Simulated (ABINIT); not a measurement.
# Optical response of CdI2

Wanted: where CdI2 starts to absorb, how strongly, and its refractive index. The cell comes from an older database entry, whose edges can differ from later determinations, mostly by under a per cent.

Calculated with ABINIT 10.8.3; DFT, PBE, plane waves with norm-conserving potentials (PseudoDojo 0.4.1), scalar-relativistic, independent-particle linear optical response without local fields.

## 1. The starting structure

The structure is trigonal, space group P-3m1 (No. 164). Conventional cell: a = 4.244 Å, b = 4.244 Å, c = 6.859 Å, α = 90.00°, β = 90.00°, γ = 120.00°. I has 3 Cd at 2.99 Å nearest. Cd has 6 I at 2.99 Å nearest. Farther neighbours and most contacts between anions are not listed.

## 2. Ground state, bands and velocity matrix elements

First the ground state: is it a metal or has it a gap?

This step: DFT, PBE, plane waves with norm-conserving potentials (PseudoDojo 0.4.1), scalar-relativistic, ground state, bands at fixed density and velocity matrix elements (ABINIT 10.8.3).

Contents of run.abi:

```
# ground state, bands on a dense mesh, and the derivatives d/dk of the wave functions
ndtset 3

ngkpt1 6 6 4
shiftk1 0.0 0.0 0.0
tolvrs1 1.0d-12
nband1 21
prtden1 1

iscf2 -2
getden2 1
ngkpt2 9 9 5
shiftk2 0.0 0.0 0.0
kptopt2 1
nband2 49
nbdbuf2 4
tolwfr2 1.0d-14

optdriver3 8
wfk_task3 "wfk_ddk"
prtevk3 1
getwfk3 2
getden3 1
iscf3 -2
ngkpt3 9 9 5
shiftk3 0.0 0.0 0.0
kptopt3 1
nband3 49

nshiftk 1
occopt 3
tsmear 0.001837
ecut 45.0
nstep 80
iomode 3
chksymbreak 0
chkprim 0
chksymtnons 0
acell 3*1.0 Angstrom
rprim
  4.244000000000 0.000000000000 0.000000000000
  -2.122000000000 3.675411813700 0.000000000000
  0.000000000000 0.000000000000 6.859000000000
natom 3
ntypat 2
znucl 53 48
typat 1 1 2
xred
  0.666666666700 0.333333333300 0.750800000000
  0.333333333300 0.666666666700 0.249200000000
  0.000000000000 0.000000000000 0.000000000000
pseudos "I.upf, Cd.upf"
```

On the command line:

```sh
$ mpirun -n 4 abinit run.abi
```

Numbers of over 12 decimals in the logs are rounded to 6 here.

The program printed:

```text
DATASET    1 : space group P-3 m 1 (#164); Bravais hP (primitive hexag.)
 DATASET    2 : space group P-3 m 1 (#164); Bravais hP (primitive hexag.)
 DATASET    3 : space group P-3 m 1 (#164); Bravais hP (primitive hexag.)
            ngfft          50      50      80
                         0.01389    0.01389    0.04167    0.04167    0.04167    0.04167
                         0.04167    0.08333    0.08333    0.08333    0.02778    0.00694
                         0.04167    0.04167    0.02083    0.04167    0.08333    0.01389
                         0.02963    0.02963    0.01481    0.01481    0.02963    0.00494
                         0.00494    0.01481    0.01481    0.01481    0.01481    0.01481
                         0.01481    0.01481    0.01481    0.02963    0.02963    0.02963
                         0.02963    0.02963    0.02963    0.02963    0.02963    0.02963
                         0.00988    0.00494    0.01481    0.01481    0.01481    0.01481
                         0.01481    0.01481    0.01481    0.01481    0.02963    0.02963
                         0.02963    0.02963    0.02963    0.02963    0.02963    0.02963
                         0.02963    0.02963    0.01481    0.01481    0.02963    0.00494
                         0.00494    0.01481    0.01481    0.01481    0.01481    0.01481
                         0.01481    0.01481    0.01481    0.02963    0.02963    0.02963
                         0.02963    0.02963    0.02963    0.02963    0.02963    0.02963
                         0.00988    0.00494    0.01481    0.01481    0.01481    0.01481
                         0.01481    0.01481    0.01481    0.01481    0.02963    0.02963
[...]
== DATASET  1 ==================================================================
 Real(R)+Recip(G) space primitive vectors, cartesian coordinates (Bohr,Bohr^-1):
 R(1)=  8.0199977  0.0000000  0.0000000  G(1)=  0.1246883  0.0719888  0.0000000
 R(2)= -4.0099988  6.9455217  0.0000000  G(2)=  0.0000000  0.1439777  0.0000000
 R(3)=  0.0000000  0.0000000 12.9616315  G(3)=  0.0000000  0.0000000  0.0771508
 Unit cell volume ucvol=  7.2200264E+02 bohr^3
 Angles (23,13,12)=  9.00000000E+01  9.00000000E+01  1.20000000E+02 degrees
 getcut: wavevector=  0.0000  0.0000  0.0000  ngfft=  50  50  80
     iter   Etot(hartree)      deltaE(h)  residm     vres2
 ETOT  1  -195.43890451763    -1.954E+02 1.732E+00 3.464E+04
 ETOT  2  -197.37976086407    -1.941E+00 3.073E-01 4.621E+04
 ETOT  3  -200.72828936366    -3.349E+00 1.826E-01 6.795E+03
 ETOT  4  -201.09174008403    -3.635E-01 2.219E-02 2.539E+03
 ETOT  5  -201.20824586954    -1.165E-01 8.919E-03 8.600E+02
 ETOT  6  -201.25402783908    -4.578E-02 2.866E-02 2.489E+02
 ETOT  7  -201.26308095874    -9.053E-03 4.219E-03 1.112E+02
 ETOT  8  -201.26956529482    -6.484E-03 7.491E-03 2.190E+01
 ETOT  9  -201.27086924003    -1.304E-03 7.997E-03 3.000E+00
 ETOT 10  -201.27108144017    -2.122E-04 1.000E-02 1.992E-04
 ETOT 11  -201.27108181144    -3.713E-07 2.826E-03 5.125E-05
 ETOT 12  -201.27108181984    -8.401E-09 2.386E-03 7.342E-05
 ETOT 13  -201.27108183163    -1.179E-08 1.088E-03 3.217E-06
 ETOT 14  -201.27108183236    -7.277E-10 5.796E-04 2.469E-08
 ETOT 15  -201.27108183237    -1.501E-11 3.713E-04 2.003E-09
 ETOT 16  -201.27108183237    -1.904E-12 1.657E-04 1.309E-10
 ETOT 17  -201.27108183239    -1.390E-11 1.524E-04 3.112E-11
 ETOT 18  -201.27108183238     1.194E-11 7.615E-05 2.666E-12
 ETOT 19  -201.27108183238    -4.604E-12 1.356E-04 3.748E-14
 At SCF step   19       vres2   =  3.75E-14 < tolvrs=  1.00E-12 =>converged.
 Cartesian components of stress tensor (hartree/bohr^3)
  sigma(1 1)= -5.15548397E-05  sigma(3 2)=  0.00000000E+00
  sigma(2 2)= -5.15548397E-05  sigma(3 1)=  0.00000000E+00
  sigma(3 3)= -5.19970902E-05  sigma(2 1)=  0.00000000E+00
 Mean square residual over all n,k,spin=   39.015E-08; max=  13.557E-05
 Fermi (or HOMO) energy (hartree) =   0.13423   Average Vxc (hartree)=  -0.31901
 Eigenvalues (hartree) for nkpt=  24  k points:
 kpt#   1, nband= 21, wtk=  0.00694, kpt=  0.0000  0.0000  0.0000 (reduced coord)
  -3.64185   -2.21102   -2.21102   -2.21084   -0.35636   -0.33025   -0.18965   -0.18965
  -0.18536   -0.18227   -0.18227   -0.04828    0.07781    0.07781    0.08347    0.08347
   0.08434    0.18073    0.25331    0.32336    0.32336
   2.00000    2.00000    2.00000    2.00000    2.00000    2.00000    2.00000    2.00000
   2.00000    2.00000    2.00000    2.00000    2.00000    2.00000    2.00000    2.00000
   2.00000    0.00000    0.00000    0.00000    0.00000
kinetic             :  6.78780216449799E+01
hartree             :  8.64725848853604E+01
xc                  : -3.21968383071255E+01
Ewald energy        : -8.96367172708644E+01
psp_core            :  2.89637835922265E+00
local_psp           : -2.44752498040786E+02
non_local_psp       :  8.06798689683293E+00
internal            : -2.01271081832380E+02
'-kT*entropy'       : -4.35514093436233E-13
total_energy        : -2.01271081832380E+02
total_energy_eV     : -5.47686514788735E+03
 Cartesian components of stress tensor (hartree/bohr^3)
  sigma(1 1)= -5.15548397E-05  sigma(3 2)=  0.00000000E+00
  sigma(2 2)= -5.15548397E-05  sigma(3 1)=  0.00000000E+00
  sigma(3 3)= -5.19970902E-05  sigma(2 1)=  0.00000000E+00
-Cartesian components of stress tensor (GPa)         [Pressure=  1.5211E+00 GPa]
== DATASET  2 ==================================================================
 Real(R)+Recip(G) space primitive vectors, cartesian coordinates (Bohr,Bohr^-1):
 R(1)=  8.0199977  0.0000000  0.0000000  G(1)=  0.1246883  0.0719888  0.0000000
 R(2)= -4.0099988  6.9455217  0.0000000  G(2)=  0.0000000  0.1439777  0.0000000
 R(3)=  0.0000000  0.0000000 12.9616315  G(3)=  0.0000000  0.0000000  0.0771508
 Unit cell volume ucvol=  7.2200264E+02 bohr^3
 Angles (23,13,12)=  9.00000000E+01  9.00000000E+01  1.20000000E+02 degrees
 getcut: wavevector=  0.0000  0.0000  0.0000  ngfft=  50  50  80
 Mean square residual over all n,k,spin=   52.780E-16; max=  99.857E-16
 Eigenvalues (hartree) for nkpt=  50  k points:
 kpt#   1, nband= 49, wtk=  0.00247, kpt=  0.0000  0.0000  0.0000 (reduced coord)
  -3.64185   -2.21102   -2.21102   -2.21084   -0.35636   -0.33025   -0.18965   -0.18965
  -0.18536   -0.18227   -0.18227   -0.04828    0.07781    0.07781    0.08347    0.08347
   0.08434    0.18073    0.25331    0.32336    0.32336    0.39954    0.42456    0.42887
   0.42887    0.46560    0.46560    0.46742    0.48060    0.48060    0.50940    0.51568
   0.68609    0.69689    0.69689    0.73734    0.73734    0.73785    0.77892    0.77892
   0.79776    0.79776    0.82327    0.91127    0.97430    0.98199    0.98783    1.03153
== DATASET  3 ==================================================================
            ngfft          50      50      80
[...]
0.02963    0.02963    0.02963    0.02963    0.02963    0.02963
                         0.02963    0.02963    0.01481    0.01481    0.02963    0.00494
                         0.00494    0.01481    0.01481    0.01481    0.01481    0.01481
                         0.01481    0.01481    0.01481    0.02963    0.02963    0.02963
                         0.02963    0.02963    0.02963    0.02963    0.02963    0.02963
                         0.00988    0.00494    0.01481    0.01481    0.01481    0.01481
                         0.01481    0.01481    0.01481    0.01481    0.02963    0.02963
                         0.02963    0.02963    0.02963    0.02963    0.02963    0.02963
[shortened to cell, iterations, levels, energies and stress; the echo of variables, forces, comments, warnings and credits are left out]
```

Elapsed: 7.9 min, on 4 MPI ranks of Intel Xeon at 2.70GHz, shared host; peak memory 0.21 GiB.

This step gave:

- total energy: -201.3 Ha
- gap on the k-mesh: 2.363 eV
- direct gap on the mesh: 2.623 eV

There is a gap, 2.36 eV on this mesh (points off the mesh can give less), so no carriers' term is needed.

## 3. Optical response

The spectrum is a sum over vertical transitions between filled and empty bands at the fixed density, so many empty bands are needed.

This step: DFT, PBE, plane waves with norm-conserving potentials (PseudoDojo 0.4.1), scalar-relativistic, independent-particle linear optical response without local fields (ABINIT 10.8.3).

Contents of optic.abi:

```
&FILES
 ddkfile_1 = 'runo_DS3_1_EVK.nc',
 ddkfile_2 = 'runo_DS3_2_EVK.nc',
 ddkfile_3 = 'runo_DS3_3_EVK.nc',
 wfkfile = 'runo_DS2_WFK.nc'
/
&PARAMETERS
 broadening = 0.001470,
 domega = 0.0014700,
 maxomega = 0.58799,
 scissor = 0.0,
 tolerance = 0.002,
 nband_sum = 45
/
&COMPUTATIONS
 num_lin_comp = 2,
 lin_comp = 11, 33,
 num_nonlin_comp = 0,
 num_linel_comp = 0,
 num_nonlin2_comp = 0
/
```

On the command line:

```sh
$ optic optic.abi
```

The program printed:

```text

 OPTIC has originally been developed by
 S. Sharma, J. K. Dewhurst and C. Ambrosch-Draxl, Phys. Rev. B 67, 165332 (2003), and
 S. Sharma and C. Ambrosch-Draxl, Physica Scripta T 109 (2004).

 rprimd(bohr)      =   8.02000   0.00000   0.00000
                      -4.01000   6.94552   0.00000
                       0.00000   0.00000  12.96163
 natom             =       3
 nkpt,mband        =      50      49
 ecut              =  45.00000 Ha
 newocc: new Fermi energy is       0.138424 , with nelect=     34.000000, Number of bisection calls: 6
 Fermi level: 3.7667  (eV)

 fermie            =   0.13842 Ha   3.76670 eV
 Scissor shift     =   0.00000 Ha
 Tolerance on closeness to singularities     =   0.00200 Ha
 Smearing factor      =   0.00147 Ha
 Will use the antiresonant approximation (meaning that the antiresonant terms are neglected)
 Will not perform the bands decomposition
 linear coeffs to be calculated :
 11 33
 non-linear coeffs to be calculated :

 electronic part of electro-optic coeffs to be calculated :

 non-linear coeffs (V2) to be calculated :

 linear optic matrix elements will be printed :0
 optic : Call pmat2cart
 No scissor shift to be applied. Returning to main optic routine.
 optic : Call linopt
  linopt            1           1
 calculated the component:           1           1   of dielectric function
  with broadening:         (0.000000,1.46999999999999995E-003)
 and scissors shift:   0.000000
 energy window:   126.082605      eV   4.633450      Ha
  linopt            3           3
 calculated the component:           3           3   of dielectric function
  with broadening:         (0.000000,1.46999999999999995E-003)
 and scissors shift:   0.000000
 energy window:   126.082605      eV   4.633450      Ha
 optic : Call nlinopt
 optic : Call linelop
 optic : Call nonlinopt

================================================================================

 Calculation completed.
-
program: optic
version: 10.8.3
start_datetime:
end_datetime:
overall_cpu_time:           0.4
overall_wall_time:           0.5
mpi_procs: 1
omp_threads: 1
...
```

The job ended after 1.1 s (1 thread; peak memory 0.06 GiB).

Read-outs, printed or worked out from the files:

* electronic dielectric constant ε∞, mean over x, y and z (by symmetry where fewer were run): 5.946

The Im ε has structure finer than the step of the table below, so its rows give means over 0.5 eV, whole bins alone (the curve runs from 0.0400 to 15.9 eV). Peaks (eV: height): E ∥ x 3.92: 11.7, 4.60: 10.7, 5.16: 12.1, 5.52: 10.5, 5.80: 12.9, 6.52: 7.33, 8.08: 6.48; E ∥ z 3.48: 7.90, 5.52: 14.0, 5.64: 13.2, 5.84: 12.3, 6.00: 12.5, 6.24: 8.39, 6.72: 10.8.

Sum at mesh points, not converged in k; values under the direct gap are tails of Lorentzian lines. The Im ε by photon energy; means over each step:

```
photon energy (eV)    E ∥ x    E ∥ z
               0.5  0.00811  0.00802
               1.0   0.0178   0.0178
               1.5   0.0318   0.0328
               2.0   0.0584   0.0654
               2.5    0.259    0.471
               3.0     1.60     3.15
               3.5     4.51     5.10
               4.0     8.35     4.64
               4.5     7.62     4.33
               5.0     6.91     4.17
               5.5     7.55     9.55
               6.0     8.38     8.74
               6.5     6.22     8.37
               7.0     5.52     7.72
               7.5     5.31     4.75
               8.0     5.43     3.98
               8.5     3.78     4.60
               9.0     2.99     3.05
               9.5     2.97     2.72
              10.0     2.10     2.05
              10.5     1.81     1.72
              11.0     1.50     1.74
              11.5     1.20     1.45
              12.0     1.16    0.974
              12.5     1.13     1.06
              13.0     1.12     1.17
              13.5    0.970     1.01
              14.0     1.17    0.983
              14.5    0.916    0.944
              15.0    0.581    0.784
              15.5    0.565    0.471
```

The reflectivity at normal incidence has structure finer than the step of the table below, so its rows give means over 0.5 eV, whole bins alone (the curve runs from 0.0400 to 15.9 eV). Peaks (eV: height): E ∥ x 5.96: 48.5, 8.32: 47.7, 8.60: 49.5, 9.08: 44.7, 9.68: 46.9, 10.00: 46.9, 11.36: 42.6; E ∥ z 6.08: 47.8, 7.32: 51.6, 7.68: 50.2, 8.72: 51.6, 9.48: 48.6, 9.68: 49.2, 11.76: 49.1.

Sum at mesh points, not converged in k. The reflectivity at normal incidence by photon energy; means over each step:

```
photon energy (eV)  E ∥ x (%)  E ∥ z (%)
               0.5       17.8       17.3
               1.0       18.3       17.8
               1.5       19.1       18.6
               2.0       20.5       20.2
               2.5       23.4       23.2
               3.0       26.4       27.7
               3.5       31.0       27.2
               4.0       33.5       24.4
               4.5       31.7       24.0
               5.0       29.9       25.0
               5.5       31.6       36.6
               6.0       40.2       37.4
               6.5       32.1       34.9
               7.0       33.5       43.2
               7.5       32.4       42.5
               8.0       34.6       31.3
               8.5       44.9       38.6
               9.0       36.5       39.1
               9.5       37.9       43.2
              10.0       39.3       36.5
              10.5       37.9       37.2
              11.0       35.4       32.2
              11.5       35.6       36.6
              12.0       28.6       35.3
              12.5       25.4       22.9
              13.0       25.9       26.1
              13.5       21.3       21.6
              14.0       22.1       26.0
              14.5       30.3       23.1
              15.0       33.8       31.6
              15.5       22.3       28.7
```

The loss function −Im 1/ε at q → 0 has structure finer than the step of the table below, so its rows give means over 0.5 eV, whole bins alone (the curve runs from 0.0400 to 15.9 eV). Peaks (eV: height): E ∥ x 12.24: 0.941, 12.68: 1.04, 13.28: 1.24, 15.20: 2.01, 15.56: 1.87; E ∥ z 14.00: 1.21, 14.28: 1.40, 14.60: 1.16, 15.00: 1.39, 15.48: 2.34, 15.60: 2.36, 15.88: 1.84.

Sum at mesh points, not converged in k; values under the direct gap are tails of Lorentzian lines. The loss function −Im 1/ε at q → 0 by energy loss; means over each step:

```
energy loss (eV)    E ∥ x    E ∥ z
             0.5   2.2e-4   2.3e-4
             1.0   4.6e-4   4.9e-4
             1.5   7.4e-4   8.1e-4
             2.0  0.00116  0.00135
             2.5  0.00340  0.00670
             3.0   0.0170   0.0337
             3.5   0.0315   0.0686
             4.0   0.0691   0.0841
             4.5    0.103   0.0771
             5.0   0.0807   0.0638
             5.5    0.106   0.0627
             6.0    0.128    0.114
             6.5    0.158    0.111
             7.0    0.182    0.124
             7.5    0.187    0.178
             8.0    0.183    0.248
             8.5    0.201    0.195
             9.0    0.285    0.262
             9.5    0.273    0.256
            10.0    0.342    0.375
            10.5    0.397    0.427
            11.0    0.497    0.480
            11.5    0.606    0.493
            12.0    0.744    0.732
            12.5    0.821    0.907
            13.0    0.816    0.776
            13.5     1.01    0.969
            14.0    0.826    0.935
            14.5    0.900     1.02
            15.0     1.37     1.03
            15.5     1.74     1.86
```

Optical constants at common wavelengths, from n + ik = √ε:

```
wavelength (nm)   n x    k x  R (%) x   1/α x   n z    k z  R (%) z   1/α z
           1064  2.51  0.004     18.5   20 µm  2.47  0.004     18.0   19 µm
            800  2.56  0.006     19.2  9.8 µm  2.53  0.007     18.7  9.4 µm
            633  2.64  0.010     20.3  5.0 µm  2.61  0.011     20.0  4.5 µm
            450  3.10  0.186     26.3  193 nm  2.99  0.085     24.9  420 nm
            405  3.02  0.284     25.7  114 nm  3.19  1.083     32.2   30 nm
            365  3.35  0.425     29.8   68 nm  3.29  0.694     30.3   42 nm
            193  2.03  1.591     30.7  9.7 nm  2.48  1.483     30.7   10 nm
```

Below the direct gap, k and the depth come from the tails of the Lorentzian lines, not from transitions.

Rows near the edge hang on the gap, which this functional as a rule makes too small, and phonon-assisted absorption is left out.

## 4. Summary of results

```
electronic dielectric constant ε∞, mean over x, y and z (by symmetry where fewer were run) (independent particles) : 5.95
```

What this shows: At this level (PBE, independent particles) CdI2 has a mean ε∞ = 5.95 and n = 2.48 at 1550 nm (E ∥ x). On the mesh the gap is 2.36 eV and the least direct gap 2.62 eV, so on this mesh the band edges lie at different points. The static values by axis are 6.01 (x), 5.83 (z). Excitons and phonon-assisted transitions are missing, and so are local fields; PBE gaps are as a rule too small, which pulls the onset down and ε∞ up. Spin-orbit coupling is left out although heavy atoms are present. The sum runs over mesh points 0.19 Å⁻¹ apart with no interpolation, so peaks are partly noise of the mesh and static values carry its error.

[Logs are printed without paths, hosts, clocks, repeated set-up lines and the standing remarks that a program may print on its own settings, such as how far it seeks lower states.]

[Hosts, paths, dates, database ids (printed as entryN), source tags and the programs' standing remarks are cut or masked in the printed files.]
